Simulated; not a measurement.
# What goes wrong in a band-gap calculation: WSe2 (P6_3/mmc)

A sound PBE run on WSe2 (P6_3/mmc) is set beside faulty ones.

Method: DFT, PBE, plane waves, PAW.

The database entry behind the starting cell differs from later determinations by our own check (a about 0.2 % long), so it need not match the best structure at ambient conditions.

In doubt: too few empty bands were carried (step 5), so the values of those runs are not to be relied on.

## Step 1: Starting point

Symmetry: P6_3/mmc, No. 194, hexagonal system. Conventional cell: a = 3.290 Å, b = 3.290 Å, c = 12.970 Å, α = 90.00°, β = 90.00°, γ = 120.00°. Nearest to W lie 6 Se at 2.53 Å. Nearest to Se lie 3 W at 2.53 Å. Farther neighbours and most contacts between anions are not listed.

The cell and positions come from the Crystallography Open Database and are kept as given unless a step says otherwise. Spin-orbit coupling is left out unless a step names it. The default PAW set here is soft_2. Its files were made with PBE.

## Step 2: The sound run: PBE bands

The cheap functional maps the bands first; the places of the edges decide which points the dearer methods must see.

input.yaml

```yaml
crystal:
  lattice:
    - [3.29, 0.0, 0.0]
    - [-1.645, 2.8492235785, 0.0]
    - [0.0, 0.0, 12.97]
  atoms:
    - { symbol: W, position: [0.3333333333, 0.6666666667, 0.25] }
    - { symbol: W, position: [0.6666666667, 0.3333333333, 0.75] }
    - { symbol: Se, position: [0.3333333333, 0.6666666667, 0.621] }
    - { symbol: Se, position: [0.6666666667, 0.3333333333, 0.121] }
    - { symbol: Se, position: [0.3333333333, 0.6666666667, 0.879] }
    - { symbol: Se, position: [0.6666666667, 0.3333333333, 0.379] }
kpoints:
  mp_grid: { grid: [12, 12, 2] }
  band_path:
    path:
      - [[0.0, 0.0, 0.0], [0.5, 0.0, 0.0], [0.33333333, 0.33333333, 0.0], [0.0, 0.0, 0.0], [0.0, 0.0, 0.5], [0.5, 0.0, 0.5], [0.33333333, 0.33333333, 0.5], [0.0, 0.0, 0.5]]
      - [[0.5, 0.0, 0.5], [0.5, 0.0, 0.0]]
      - [[0.33333333, 0.33333333, 0.5], [0.33333333, 0.33333333, 0.0]]
    npoints: 10
hamiltonian:
  xc: pbe
scf:
  occupations: { method: fermi_dirac, width: 0.02 }
  n_extra_bands: 6
output:
  eigenvalues: true
  forces: true
  stress: true
  write_density: true
  write_potential: true
  elf: true
  volumetric_format: npy
```

On the command line:

```console
dft run input.yaml --threads 3 --pin off --max-ram 92160MiB --backend cuda --events-out ev --progress --plain --runs-dir out --devices 1 --max-vram 13GiB
```

Numbers of over 12 decimals in the logs are rounded to 6 here.

Log:

```text
scf.n_extra_bands = 6 over 46 filled bands (N_el = 92.0): the run solves 52 bands
GPUs: using 1 of 1 available (devices: 1).
Engine: dft, x86_64-unknown-linux-gnu
Pseudopotentials: kind: paw
Pseudopotential: W, paw, valence charge 14, recommended cutoff 420 eV (normal), W.paw
Pseudopotential: Se, paw, valence charge 16, recommended cutoff 420 eV (normal), Se.paw
Functional definition: PBE
  parameter kappa = 0.804
  parameter beta = 0.066725
  exchange = pbe_x(kappa = kappa, mu = beta*pi^2/3)
  correlation = pbe_c(beta = beta)
device memory: the entry about to start is reckoned to put 4.0 GiB on a device that reports 61.3 GiB free (of which the cap on the GPU budget leaves the run 13.0 GiB)
GPU FFT provider: cuFFT
GPU libraries: cuBLAS 13.8.2, cuFFT 12.4.0, cuSOLVER 12.3.4
Crystal: 6 atoms, lattice volume = 121.580 Å³
Basis set: ecut = 420 eV, 2419 PW (Γ), exchange–correlation on 48×48×180 points (8 copies of the dense FFT grid, shifted against one another)
Bands: 52, of which v1, the nominal top of the filled ones, is band 46 counted from 1 (45 counted from 0)
Symmetry: 24 space group operations
Space group: P63/mmc (ITA 194), of the structure as read, at distance tolerance 5.0e-5 Å
k-points: 38 of 288
Non-local potential: W, projectors of the file, l = 0: 3, l = 1: 2, l = 2: 2, l = 3: 1
Non-local potential: Se, projectors of the file, l = 0: 2, l = 1: 2, l = 2: 3, l = 3: 1
PAW form: soft (Blöchl's): semilocal exchange-correlation on the pseudo side does not see the compensation charge
PAW one-centre angular grid: W, 590 points (default); XC on 64 Gauss nodes
PAW one-centre angular grid: Se, 590 points (default); XC on 64 Gauss nodes
Initial density: superposition of atomic densities (neutral atoms: chi_scale 0, normalization atom), corrected by the library's trained network
Initial wavefunctions: pseudopotential atomic-orbital guess
GPU buffer pool allocated for 51840 grid points (all kernels)
GPU transforms: local potential and band sums: pruned to the plane-wave sphere, on 24×24×90
Functional: x = pbe(κ = 0.804, μ = 0.219515), c = pbe(β = 0.066725)
SCF iter   1: F=—  HF=-42649.195836 eV  |F-HF|=—  |Δ(HF+E_count)|=         —  Δρ=4.31e-3  dr2=5.43e-3  ethr=1.77e-3  ⟨swp⟩=6.0  Hψ=6975  notcnv=0
preconditioner: auto → Resta (q_TF=auto, 2.604 Å⁻¹)  ε∞=7.4  [insulator: Δε(μ)=0.971 eV  Ē_g=7.989 eV  σ=0.020 eV  W_gap=1.00  n_scr=40 (ndim 8)  ℏωp=20.2 eV  f_vac=0.044  D(μ)=0.00/eV (n_scr^D=0)  ε∞_Penn≈7.4]
SCF iter   2: F=—  HF=-42649.204492 eV  |F-HF|=—  |Δ(HF+E_count)|=   8.66e-3  Δρ=2.52e-3  dr2=1.82e-3  ethr=5.90e-6  ⟨swp⟩=2.0  Hψ=3479  notcnv=0  defer=19
SCF iter   3: F=—  HF=-42649.208948 eV  |F-HF|=—  |Δ(HF+E_count)|=   4.46e-3  Δρ=3.30e-4  dr2=2.88e-4  ethr=1.98e-6  ⟨swp⟩=2.0  Hψ=2870  notcnv=0  defer=19
SCF iter   4: F=—  HF=-42649.209022 eV  |F-HF|=—  |Δ(HF+E_count)|=   7.41e-5  Δρ=8.66e-5  dr2=3.67e-6  ethr=3.13e-7  ⟨swp⟩=2.0  Hψ=3596  notcnv=0  defer=19
SCF iter   5: F=—  HF=-42649.209012 eV  |F-HF|=—  |Δ(HF+E_count)|=   9.98e-6  Δρ=2.95e-5  dr2=6.29e-7  ethr=3.99e-9  ⟨swp⟩=2.0  Hψ=3403  notcnv=0  defer=19
SCF iter   6: F=-42649.209014 eV  HF=-42649.209014 eV  |F-HF|=6.67e-8  |Δ(HF+E_count)|=   1.64e-6  Δρ=7.44e-6  dr2=7.75e-8  ethr=1.09e-10  ⟨swp⟩=9.1  Hψ=15449  notcnv=0
SCF 1 converged in 6 iterations: F = -42649.209014 eV  dr2 = 7.75e-8
[...]
device memory: the entry about to start is reckoned to put 2.7 GiB on a device that reports 58.9 GiB free (of which the cap on the GPU budget leaves the run 13.0 GiB)
NSCF: frozen V_eff on 93 k-points
SCF converged after 6 iterations
Free energy (F): -42649.209014 eV
Harris-Foulkes:  -42649.209014 eV  (|F-HF|=6.67e-8)
Internal energy: -42649.209014 eV  (E = F + TS)
E sigma→0 (E₀):  -42649.209014 eV
Fermi energy:    13.426762 eV
--- Per-component energies (eV) ---
  E_band       = -1683.245353
  E_kinetic    = 1379.655107
  E_local      = -11426.392764  (includes V_loc(G=0)·N_el)
  E_nonlocal   = -2379.712476
  E_hartree    = 5496.521364
  E_xc         = -953.321366
  E_vxc        = -873.931480  (∫ρ·V_xc dr)
  E_paw        = -24771.110947  (= ΣΔE_a)
  E_vpaw       = 624.109458  (= ΣTr[D̂ρ^β])
  E_aug_tail   = -0.002475  (compensation charges beyond the density's cutoff)
  E_ewald      = -9994.845457
  E_smearing   = -0.000000  (= −TS)
  E_closure    = 0.000000  (closes the sum)
  Σ components = -42649.209014   (vs F -42649.209014, Δ=0.00e0)
--- Forces (eV/Å), atoms counted from 1 ---
  atom   1  W      0.00000000    -0.00000000     0.00000000
  atom   2  W      0.00000000     0.00000000     0.00000000
  atom   3  Se    -0.00000000    -0.00000000    -0.16917715
  atom   4  Se     0.00000000     0.00000000    -0.16917715
  atom   5  Se    -0.00000000    -0.00000000     0.16917715
  atom   6  Se    -0.00000000     0.00000000     0.16917715
  max |Σ_I F_I| component: 9.25e-18 eV/Å
--- Stress (GPa, compression-positive) ---
        3.380195      -0.000000       0.000000
       -0.000000       3.380195       0.000000
        0.000000       0.000000       4.371039
  P = ⅓ Tr σ = 3.7105 GPa (37.105 kbar)
--- Band table (eV; the first three rows and the last of 38) ---
  k-point 0: bands = [... 42 lower, 11.4570, 11.8529, 11.8903, 12.9575, 15.5965, 15.5965, 15.6470, 15.6470, ... 2 higher]
  k-point 1: bands = [... 42 lower, 11.4294, 11.4294, 12.7410, 12.7410, 15.6020, 15.6020, 15.6020, 15.6020, ... 2 higher]
  k-point 2: bands = [... 42 lower, 11.3931, 11.8773, 12.0810, 12.7852, 15.3666, 15.4010, 15.4479, 15.5227, ... 2 higher]
  k-point 37: bands = [... 42 lower, 10.2229, 10.2229, 12.6170, 12.6170, 14.2840, 14.2840, 15.3886, 15.3886, ... 2 higher]
```

Run time: 14 s. Hardware: 1 × NVIDIA H100 80GB HBM3 (shared by 6 runs) with 3 threads of AMD EPYC 7R13 (Zen 3), shared host; peak memory 1 GiB.

The column dr2 measures how far the density is from self-consistency, as an energy; F and HF (Harris–Foulkes) agree once it is small.

Numbers from this step:

- pressure: 3.710 GPa
- filled bands: 46
- gap: 0.9743 eV
- valence top at: Γ
- conduction bottom at: k = (0.167, 0.167, 0.000)
- least direct gap: 1.527 eV

The gap is indirect, with the least direct gap 0.55 eV higher.

## Step 3: Faulty input 1

input.yaml, the sections that differ from step 2:

```yaml
kpoints:
  mp_grid: { grid: [1, 1, 1] }
# crystal, hamiltonian, scf, output: as in step 2
```

Log:

```text
[...]
GPUs: using 1 of 1 available (devices: 1).
[...]
GPU FFT provider: cuFFT
GPU libraries: cuBLAS 13.8.2, cuFFT 12.4.0, cuSOLVER 12.3.4
Crystal: 6 atoms, lattice volume = 121.580 Å³
Basis set: ecut = 420 eV, 2419 PW (Γ), exchange–correlation on 48×48×180 points (8 copies of the dense FFT grid, shifted against one another)
Bands: 52, of which v1, the nominal top of the filled ones, is band 46 counted from 1 (45 counted from 0)
[... 1 set-up line left out ...]
[...]
k-points: 1
[...]
GPU buffer pool allocated for 51840 grid points (all kernels)
[...]
SCF iter   1: F=—  HF=-42633.201500 eV  |F-HF|=—  |Δ(HF+E_count)|=         —  Δρ=1.04e-1  dr2=3.89e1  ethr=1.77e-3  ⟨swp⟩=6.0  Hψ=186  notcnv=0
[...]
SCF iter  10: F=-42628.805435 eV  HF=-42628.805435 eV  |F-HF|=1.89e-8  |Δ(HF+E_count)|=   3.90e-7  Δρ=4.51e-6  dr2=2.54e-8  ethr=1.09e-10  ⟨swp⟩=10.0  Hψ=469  notcnv=0
SCF 1 converged in 10 iterations: F = -42628.805435 eV  dr2 = 2.54e-8
[...]
SCF converged after 10 iterations
Free energy (F): -42628.805435 eV
[...]
Internal energy: -42628.805435 eV  (E = F + TS)
E sigma→0 (E₀):  -42628.805435 eV
Fermi energy:    15.041194 eV
[...]
--- Forces (eV/Å), atoms counted from 1 ---
  atom   1  W     -0.00000000    -0.00000000     0.00000000
  atom   2  W     -0.00000000     0.00000000     0.00000000
  atom   3  Se     0.00000000    -0.00000000     3.49176963
  atom   4  Se     0.00000000     0.00000000     3.49176963
  atom   5  Se     0.00000000    -0.00000000    -3.49176963
  atom   6  Se     0.00000000     0.00000000    -3.49176963
  max |Σ_I F_I| component: 8.83e-27 eV/Å
--- Stress (GPa, compression-positive) ---
       38.213668       0.000000       0.000000
        0.000000      38.213668       0.000000
        0.000000       0.000000       3.233799
  P = ⅓ Tr σ = 26.5537 GPa (265.537 kbar)
--- Band table (eV) ---
  k-point 0: bands = [... 42 lower, 12.1448, 12.1448, 12.8758, 13.9647, 16.1318, 16.1318, 16.2394, 16.2394, ... 2 higher]
```

Run time: 3.3 s. Hardware: 1 × NVIDIA H100 80GB HBM3 (shared by 6 runs) with 3 threads; peak memory 0.88 GiB; 2.8 s of CPU time.

It printed:

| Quantity | Value |
| --- | --- |
| Fermi energy | 15.04 eV |
| pressure | 26.55 GPa |
| gap | 2.167 eV |
| least direct gap | 2.167 eV |

What is the fault?

The run ended normally, though the input holds a fault or crude settings.

The fault: gap read at the zone centre alone. One k point gives a poor density, and only the levels at Γ. The gap by band count reads 2.17 eV against 0.97 eV.

## Step 4: Faulty input 2

input.yaml: that of step 3 with these lines changed.

```diff
@@ -13,3 +13,3 @@
 kpoints:
-  mp_grid: { grid: [1, 1, 1] }
+  mp_grid: { grid: [3, 3, 3] }
 hamiltonian:
@@ -23,5 +23 @@
   stress: true
-  write_density: true
-  write_potential: true
-  elf: true
-  volumetric_format: npy
```

Log:

```text
[...]
GPUs: using 1 of 1 available (devices: 1).
[...]
GPU FFT provider: cuFFT
GPU libraries: cuBLAS 13.8.2, cuFFT 12.4.0, cuSOLVER 12.3.4
Crystal: 6 atoms, lattice volume = 121.580 Å³
Basis set: ecut = 420 eV, 2419 PW (Γ), exchange–correlation on 48×48×180 points (8 copies of the dense FFT grid, shifted against one another)
Bands: 52, of which v1, the nominal top of the filled ones, is band 46 counted from 1 (45 counted from 0)
[... 1 set-up line left out ...]
[...]
k-points: 6 of 27
[...]
GPU buffer pool allocated for 51840 grid points (all kernels)
[...]
SCF iter   1: F=—  HF=-42649.123111 eV  |F-HF|=—  |Δ(HF+E_count)|=         —  Δρ=7.62e-3  dr2=9.45e-2  ethr=1.77e-3  ⟨swp⟩=6.0  Hψ=1160  notcnv=0
[...]
SCF iter   7: F=-42649.121047 eV  HF=-42649.121046 eV  |F-HF|=8.69e-8  |Δ(HF+E_count)|=   2.05e-6  Δρ=6.43e-6  dr2=6.61e-8  ethr=1.09e-10  ⟨swp⟩=6.5  Hψ=1440  notcnv=0
SCF 1 converged in 7 iterations: F = -42649.121047 eV  dr2 = 6.61e-8
[...]
SCF converged after 7 iterations
Free energy (F): -42649.121047 eV
[...]
Internal energy: -42649.121047 eV  (E = F + TS)
E sigma→0 (E₀):  -42649.121047 eV
Fermi energy:    13.642606 eV
[...]
--- Forces (eV/Å), atoms counted from 1 ---
  atom   1  W     -0.00000000    -0.00000000     0.00000000
  atom   2  W     -0.00000000     0.00000000     0.00000000
  atom   3  Se    -0.00000000    -0.00000000     0.09567814
  atom   4  Se    -0.00000000     0.00000000     0.09567814
  atom   5  Se    -0.00000000    -0.00000000    -0.09567814
  atom   6  Se     0.00000000     0.00000000    -0.09567814
  max |Σ_I F_I| component: 2.78e-17 eV/Å
--- Stress (GPa, compression-positive) ---
        3.977456       0.000000       0.000000
        0.000000       3.977456       0.000000
        0.000000       0.000000       3.217382
  P = ⅓ Tr σ = 3.7241 GPa (37.241 kbar)
--- Band table (eV; the first three rows and the last of 6) ---
  k-point 0: bands = [... 42 lower, 11.4906, 11.8797, 11.8797, 12.9746, 15.6162, 15.6162, 15.6648, 15.6648, ... 2 higher]
  k-point 1: bands = [... 42 lower, 11.4763, 11.4763, 12.5543, 12.8837, 15.6171, 15.6171, 15.6313, 15.6313, ... 2 higher]
  k-point 2: bands = [... 42 lower, 11.3163, 11.3655, 11.5256, 11.5703, 14.5571, 14.9670, 15.1399, 15.3273, ... 2 higher]
  k-point 5: bands = [... 42 lower, 10.2802, 10.2802, 12.6496, 12.7709, 14.3598, 14.3598, 15.1343, 15.7220, ... 2 higher]
```

Wall time 10 s (1 × NVIDIA H100 80GB HBM3 (shared by 6 runs) with 3 threads); peak memory 0.94 GiB.

It printed:

```
Fermi energy     : 13.64 eV
pressure         : 3.724 GPa
gap              : 1.385 eV
least direct gap : 1.512 eV
```

Question: What is the fault?

The run ended normally, though the input holds a fault or crude settings.

The fault: gap read off a coarse mesh, no band path. The gap is then the least over a few points, which may miss the edges; the density is rough too. The gap by band count reads 1.39 eV against 0.97 eV.

## Step 5: Faulty input 3

input.yaml, the sections that differ from step 4:

```yaml
kpoints:
  mp_grid: { grid: [12, 12, 2] }
  band_path:
    path:
      - [0.0, 0.0, 0.0]
      - [0.5, 0.0, 0.0]
      - [0.33333333, 0.33333333, 0.0]
      - [0.0, 0.0, 0.5]
      - [0.5, 0.0, 0.5]
      - [0.33333333, 0.33333333, 0.5]
      - [0.1666666667, 0.1666666667, 0.0]
    npoints: 1
scf:
  occupations: { method: fermi_dirac, width: 1.5 }
  n_extra_bands: 20
# crystal, hamiltonian, output: as in step 4
```

Log:

```text
[...]
GPUs: using 1 of 1 available (devices: 1).
[...]
GPU FFT provider: cuFFT
GPU libraries: cuBLAS 13.8.2, cuFFT 12.4.0, cuSOLVER 12.3.4
Crystal: 6 atoms, lattice volume = 121.580 Å³
Basis set: ecut = 420 eV, 2419 PW (Γ), exchange–correlation on 48×48×180 points (8 copies of the dense FFT grid, shifted against one another)
Bands: 66, of which v1, the nominal top of the filled ones, is band 46 counted from 1 (45 counted from 0)
[... 1 set-up line left out ...]
[...]
k-points: 38 of 288
[...]
GPU buffer pool allocated for 51840 grid points (all kernels)
[...]
SCF iter   1: F=—  HF=-42659.777545 eV  |F-HF|=—  |Δ(HF+E_count)|=         —  Δρ=2.21e-2  dr2=9.70e-1  ethr=1.77e-3  ⟨swp⟩=5.7  Hψ=9627  notcnv=0
[...]
SCF iter   7: F=-42659.594095 eV  HF=-42659.594095 eV  |F-HF|=1.61e-8  |Δ(HF+E_count)|=   2.50e-7  Δρ=5.21e-6  dr2=2.03e-8  ethr=1.09e-10  ⟨swp⟩=5.7  Hψ=10348  notcnv=0
WARN: the bands leave out some 2.228e-3 electrons a cell, over the threshold 1e-3 (by scf.eigensolver.empty_state_threshold): the first level above them, at 24.4394 eV, would hold 1.294e-3 of 2 at k-index 25, k = (0.1667, 0.1667, -0.5000) — raise scf.n_extra_bands (try 98 bands in all)
SCF 1 converged in 7 iterations: F = -42659.594095 eV  dr2 = 2.03e-8
[...]
NSCF: frozen V_eff on 7 k-points
SCF converged after 7 iterations
Free energy (F): -42659.594095 eV
[...]
Internal energy: -42634.867284 eV  (E = F + TS)
E sigma→0 (E₀):  -42647.230690 eV
Entropy (-TS):   -24.726810 eV (-4121.135 meV/atom)
Fermi energy:    13.425312 eV
[...]
--- Forces (eV/Å), atoms counted from 1 ---
  atom   1  W      0.00000000     0.00000000     0.00000000
  atom   2  W      0.00000000    -0.00000000     0.00000000
  atom   3  Se     0.00000000    -0.00000000    -2.28342591
  atom   4  Se     0.00000000     0.00000000    -2.28342591
  atom   5  Se     0.00000000    -0.00000000     2.28342591
  atom   6  Se     0.00000000     0.00000000     2.28342591
  max |Σ_I F_I| component: 8.88e-16 eV/Å
--- Stress (GPa, compression-positive) ---
       21.156425       0.000000       0.000000
        0.000000      21.156425       0.000000
        0.000000       0.000000      24.021482
  P = ⅓ Tr σ = 22.1114 GPa (221.114 kbar)
--- Band table (eV; the first three rows and the last of 38) ---
  k-point 0: bands = [... 42 lower, 11.5389, 11.7825, 11.9996, 13.1020, 15.6588, 15.6588, 15.6985, 15.6985, ... 16 higher]
  k-point 1: bands = [... 42 lower, 11.5083, 11.5083, 12.8535, 12.8535, 15.6594, 15.6594, 15.6594, 15.6594, ... 16 higher]
  k-point 2: bands = [... 42 lower, 11.4320, 11.9891, 12.0273, 12.9280, 15.4255, 15.4782, 15.5366, 15.5884, ... 16 higher]
  k-point 37: bands = [... 42 lower, 10.2155, 10.2155, 12.8034, 12.8034, 14.5305, 14.5305, 15.5321, 15.5321, ... 16 higher]
```

Elapsed: 8.3 s, on 1 × NVIDIA H100 80GB HBM3 (shared by 6 runs) with 3 threads; peak memory 0.94 GiB; 17 s of CPU time.

It printed:

| Quantity | Value |
| --- | --- |
| Fermi energy | 13.43 eV |
| pressure | 22.11 GPa |
| gap | 0.9576 eV |
| least direct gap | 1.582 eV |

Question: What is the fault?

The run ended normally, though the input holds a fault or crude settings.

The fault: smearing of electronvolts. Such a width moves electrons across the gap and changes the density. The gap by band count reads 0.96 eV against 0.97 eV.

## Step 6: Outcome

| Property | Result |
| --- | --- |
| sound run | gap 0.97 eV |
| gap read at the zone centre alone | converged, gap 2.17 eV |
| gap read off a coarse mesh, no band path | converged, gap 1.39 eV |
| smearing of electronvolts | converged, gap 0.96 eV |

3 of the 3 faulty inputs ran to the end and printed a gap: a normal exit is no proof of a sound input, and warnings, forces and pressure in the log are worth a look. One did no harm to the gap here: smearing of electronvolts.

[Paths, hosts, dates, memory and timing lines, banners, echoed tables and standing remarks are left out of the program output.]

[Logs are printed without paths, hosts, clocks, repeated set-up lines and the standing remarks that a program may print on its own settings, such as how far it seeks lower states.]

[Runs of the session that timed out or met a known fault of the program may be left out.]

[Cells called generated may have been cut or substituted from an entry of the Crystallography Open Database or the Materials Project.]

[Hosts, paths, dates, database ids (printed as entryN), source tags and the programs' standing remarks are cut or masked in the printed files.]
